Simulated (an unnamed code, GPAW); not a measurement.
# TiS (model structure): what the settings do to the optical spectrum, part 2 of 2

Aim: to see which settings the spectrum of TiS (model structure) depends on. The structure is a model built here, which may or may not match a known phase. The cell is first relaxed with the unnamed code.

GPAW 26.7.0; DFT, PBE, plane-wave PAW (GPAW data sets), scalar-relativistic, RPA, optical limit.

So far. Step 3 (Ground state): There are states at the Fermi level within the smearing, so the occupations stay smeared and the carriers get a Drude term. Step 6 (Fewer bands): The most distinct maxima of the absorbance of the free sheet (base run) lie at 1.49, 5.61, 6.99 and 8.45 eV, the highest at 5.61 eV.

### 7. Local-field cutoff, 100 eV

Local fields come from the short-wavelength part of the response; the cutoff sets how many plane waves describe it.

Input file df.py:

```python
from gpaw.response.df import DielectricFunction

df = DielectricFunction('full.gpw', frequencies={'type': 'nonlinear', 'domega0': 0.03, 'omega2': 8},
                        ecut=100,
                        eta=0.15,
                        nbands=58,
                        truncation='2D',
                        rate=0.03,
                        txt='df.txt')
for direction in ['z']:
    df.get_polarizability(xc='RPA', direction=direction, filename=f'df_{direction}.csv')
```

Command:

```sh
$ OMP_NUM_THREADS=1 python df.py
```

Output:

```text
Using integrator: PointIntegrator
NonLinearFrequencyDescriptor(from 0.000 to 76.487 eV, 515 points)
Nonperiodic BCs:  [False False  True]
Using integrator: PointIntegrator
NonLinearFrequencyDescriptor(from 0.000 to 76.487 eV, 515 points)
Nonperiodic BCs:  [False False  True]
Using integrator: PointIntegrator

Calculating chi0 body with:
    Ground state adapter containing:
    Number of spins: 1
    Number of kpoints: 400
    Number of irreducible kpoints: 121
    Number of completely occupied states: 16
    Number of partially occupied states: 21

[...]
Integral kind: spectral function wings

Calculating drude chi0 with:
    Number of frequency points:515
    Plasma frequency decay rate: 0.03 eV

    Ground state adapter containing:
    Number of spins: 1
    Number of kpoints: 400
    Number of irreducible kpoints: 121
    Number of completely occupied states: 16
    Number of partially occupied states: 21

Symmetries of q_c:
    Direct symmetries (Uq -> q): 2
    Indirect symmetries (TUq -> q): 2
In total 4 allowed symmetries.

121 groups of equivalent kpoints. 69.75% reduction.

Integral kind: intraband
Plasma frequency:
[[2.92-0.j 0.  +0.j 0.  -0.j]
 [0.  +0.j 2.92-0.j 0.  +0.j]
 [0.  -0.j 0.  +0.j 0.  +0.j]]
```

The Im polarisability per area has structure finer than the step of the table below, so its rows give means over 0.5 eV, whole bins alone (the curve runs from 0.305 to 15.1 eV). Peaks (eV: height): base run 10.31: 0.198, 12.18: 0.212, 13.43: 0.202; local-field cutoff, 100 eV 10.31: 0.196, 12.18: 0.213, 13.43: 0.204.

The runs together. The Im polarisability per area by photon energy; means over each step:

```
photon energy (eV)  base run (Å)  local-field cutoff, 100 eV (Å)
               1.0       0.00280                         0.00307
               1.5       0.00354                         0.00382
               2.0       0.00625                         0.00674
               2.5       0.00788                         0.00882
               3.0       0.00682                         0.00762
               3.5       0.00693                         0.00744
               4.0       0.00652                         0.00681
               4.5       0.00744                         0.00768
               5.0        0.0130                          0.0132
               5.5        0.0195                          0.0197
               6.0        0.0215                          0.0219
               6.5        0.0257                          0.0259
               7.0        0.0409                          0.0410
               7.5        0.0487                          0.0487
               8.0        0.0636                          0.0629
               8.5        0.0903                          0.0900
               9.0         0.107                           0.106
               9.5         0.147                           0.143
              10.0         0.167                           0.165
              10.5         0.175                           0.175
              11.0         0.154                           0.152
              11.5         0.167                           0.166
              12.0         0.197                           0.197
              12.5         0.199                           0.202
              13.0         0.174                           0.176
              13.5         0.193                           0.195
              14.0         0.175                           0.177
              14.5         0.170                           0.172
```

### 8. One more variant

In this try the input is made faulty on purpose, to show what that does.

Input file df.py:

```python
from gpaw.response.df import DielectricFunction

df = DielectricFunction('full.gpw', frequencies={'type': 'nonlinear', 'domega0': 0.03, 'omega2': 8},
                        ecut=50,
                        eta=0.15,
                        nbands=58,
                        rate=0.03,
                        txt='df.txt')
for direction in ['z']:
    df.get_dielectric_function(xc='RPA', direction=direction, filename=f'df_{direction}.csv')
```

Command:

```sh
$ OMP_NUM_THREADS=1 python df.py
```

Output:

```text
Using integrator: PointIntegrator
NonLinearFrequencyDescriptor(from 0.000 to 76.487 eV, 515 points)
Nonperiodic BCs:  [False False  True]
Using integrator: PointIntegrator
NonLinearFrequencyDescriptor(from 0.000 to 76.487 eV, 515 points)
Nonperiodic BCs:  [False False  True]
Using integrator: PointIntegrator

Calculating chi0 body with:
    Ground state adapter containing:
    Number of spins: 1
    Number of kpoints: 400
    Number of irreducible kpoints: 121
    Number of completely occupied states: 16
    Number of partially occupied states: 21

    Linear response parametrization:
    q_c: [0.0, 0.0, 0.0]
    Number of frequency points: 515
    Planewave cutoff: 50.0
    Number of bands: 58
    Number of planewaves: 157
    Broadening (eta): 0.15

Integrating chi0 body.

Symmetries of q_c:
    Direct symmetries (Uq -> q): 2
    Indirect symmetries (TUq -> q): 2
In total 4 allowed symmetries.

121 groups of equivalent kpoints. 69.75% reduction.

Integral kind: spectral function

Calculating chi0 optical extensions with:
    Ground state adapter containing:
    Number of spins: 1
    Number of kpoints: 400
    Number of irreducible kpoints: 121
    Number of completely occupied states: 16
    Number of partially occupied states: 21

    Linear response parametrization:
    Number of frequency points: 515
    Planewave cutoff: 50.0
    Number of bands: 58
    Number of planewaves: 157
    Broadening (eta): 0.15
Integrating chi0 head and wings.

Symmetries of q_c:
    Direct symmetries (Uq -> q): 2
    Indirect symmetries (TUq -> q): 2
In total 4 allowed symmetries.

121 groups of equivalent kpoints. 69.75% reduction.

Integral kind: spectral function wings

Calculating drude chi0 with:
    Number of frequency points:515
    Plasma frequency decay rate: 0.03 eV

    Ground state adapter containing:
    Number of spins: 1
    Number of kpoints: 400
    Number of irreducible kpoints: 121
    Number of completely occupied states: 16
    Number of partially occupied states: 21

Symmetries of q_c:
    Direct symmetries (Uq -> q): 2
    Indirect symmetries (TUq -> q): 2
In total 4 allowed symmetries.

121 groups of equivalent kpoints. 69.75% reduction.

Integral kind: intraband
Plasma frequency:
[[2.92-0.j 0.  +0.j 0.  -0.j]
 [0.  +0.j 2.92-0.j 0.  +0.j]
 [0.  -0.j 0.  +0.j 0.  +0.j]]
```

The run finished. A setting was moved off its sound value on purpose, so it serves as a test and not as the result.

The fault put into the input: no Coulomb truncation for a sheet.

The cure is to go back to the base run's input.

### 9. Broadening, 0.3 eV

The broadening is typed; it stands in for lifetimes and for the finite mesh, and it sets peak heights.

Input file df.py:

```python
from gpaw.response.df import DielectricFunction

df = DielectricFunction('full.gpw', frequencies={'type': 'nonlinear', 'domega0': 0.03, 'omega2': 8},
                        ecut=50,
                        eta=0.3,
                        nbands=58,
                        truncation='2D',
                        rate=0.03,
                        txt='df.txt')
for direction in ['x']:
    df.get_polarizability(xc='RPA', direction=direction, filename=f'df_{direction}.csv')
```

Command:

```sh
$ OMP_NUM_THREADS=1 python df.py
```

Output:

```text
Using integrator: PointIntegrator
NonLinearFrequencyDescriptor(from 0.000 to 76.487 eV, 515 points)
Nonperiodic BCs:  [False False  True]
Using integrator: PointIntegrator
NonLinearFrequencyDescriptor(from 0.000 to 76.487 eV, 515 points)
Nonperiodic BCs:  [False False  True]
Using integrator: PointIntegrator

Calculating chi0 body with:
    Ground state adapter containing:
    Number of spins: 1
    Number of kpoints: 400
    Number of irreducible kpoints: 121
    Number of completely occupied states: 16
    Number of partially occupied states: 21

[...]
Integral kind: spectral function wings

Calculating drude chi0 with:
    Number of frequency points:515
    Plasma frequency decay rate: 0.03 eV

    Ground state adapter containing:
    Number of spins: 1
    Number of kpoints: 400
    Number of irreducible kpoints: 121
    Number of completely occupied states: 16
    Number of partially occupied states: 21

Symmetries of q_c:
    Direct symmetries (Uq -> q): 2
    Indirect symmetries (TUq -> q): 2
In total 4 allowed symmetries.

121 groups of equivalent kpoints. 69.75% reduction.

Integral kind: intraband
Plasma frequency:
[[2.92-0.j 0.  +0.j 0.  -0.j]
 [0.  +0.j 2.92-0.j 0.  +0.j]
 [0.  -0.j 0.  +0.j 0.  +0.j]]
```

This step gave:

```
strongest absorbance peak : 5.685 eV
peak absorbance           : 12.72 %
```

The runs together. Table of absorbance of the free sheet by photon energy; read off at these points:

```
photon energy (eV)  base run (%)  broadening, 0.3 eV (%)
             0.500          3.44                    3.27
             0.750          2.36                    2.64
             1.000          3.50                    3.45
             1.250          6.12                    5.22
             1.500          8.63                    6.73
             1.591          8.24                    6.83
             1.750          7.47                    6.52
             2.000          5.31                    5.43
             2.250          3.99                    4.47
             2.500          3.45                    4.00
             2.750          3.65                    4.06
             3.000          4.26                    4.47
             3.250          5.15                    5.09
             3.500          5.99                    5.72
             3.750          6.32                    6.11
             4.000          6.08                    6.25
             4.250          6.39                    6.69
             4.500          7.90                    7.71
             4.750          8.95                    8.69
             5.000          9.54                    9.52
             5.250          11.0                    10.7
             5.500          13.7                    12.2
             5.615          14.4                    12.7
             5.665          14.3                    12.7
             5.750          13.8                    12.7
             6.000          13.0                    12.1
             6.250          11.3                    11.1
             6.500          9.84                    10.3
             6.750          10.6                    10.4
             7.000          11.3                    10.4
             7.250          9.39                    9.53
             7.500          8.30                    8.73
             7.750          7.90                    8.45
             8.000          8.57                    8.72
             8.250          9.42                    9.23
             8.454          10.2                    9.52
             8.500          10.2                    9.50
             8.750          8.94                    9.05
             9.000          8.71                    8.72
             9.250          8.31                    8.49
             9.500          8.26                    8.40
             9.750          8.31                    8.48
            10.000          9.03                    8.80
            10.250          9.07                    8.93
            10.500          9.02                    8.99
            10.750          9.60                    9.15
            10.808          9.65                    9.14
            11.000          9.11                    8.91
            11.250          8.49                    8.53
            11.500          8.46                    8.21
            11.750          7.45                    7.71
            12.000          7.39                    7.47
            12.250          7.22                    7.32
            12.500          7.26                    7.22
            12.750          7.06                    7.04
            13.000          6.84                    6.75
            13.250          6.03                    6.35
            13.500          6.23                    6.28
            13.750          6.27                    6.22
            14.000          5.95                    5.97
            14.250          5.51                    5.69
            14.500          5.45                    5.55
            14.750          5.38                    5.41
            15.000          5.05                    5.23
```

The strongest peak goes from 5.62 to 5.68 eV.

### 10. What came out

```json
{
  "strongest absorbance peak": "5.62 eV",
  "peak absorbance": "14.4 %"
}
```

**Reading.** In the base run the highest peak of the absorbance, the carriers’ rise at the lowest energies apart, is 14.4 % of normally incident light, at 5.62 eV (E ∥ x, up to 15 eV). The carriers' damping of 0.03 eV is typed, not computed; it shapes the response at the lowest energies. The run has no spin polarisation; magnetic order or correlation, untested here, could change the spectrum. The sum runs over mesh points, so small or evenly spaced maxima can still be ripples of the mesh. The curves end at 15 eV, about where the summed bands run out. GPAW gives the polarisability directly, with the Coulomb interaction cut off across the sheet. In this version of GPAW the matrix elements of the optical limit are incomplete, which can lower ε − 1 by up to a tenth where first-row anions or d states rule, and shift it by more in d metals. GPAW's carrier term has the form −ωp²/(ω + i·rate)², which damps like twice the rate and fails at low energy, so the curves leave the lowest energies out.

[Machine, clock and banner lines and Python warnings are left out of the logs.]

[Logs are printed without paths, hosts, clocks, repeated set-up lines and the standing remarks that a program may print on its own settings, such as how far it seeks lower states.]

[Hosts, paths, dates, database ids (printed as entryN), source tags and the programs' standing remarks are cut or masked in the printed files.]
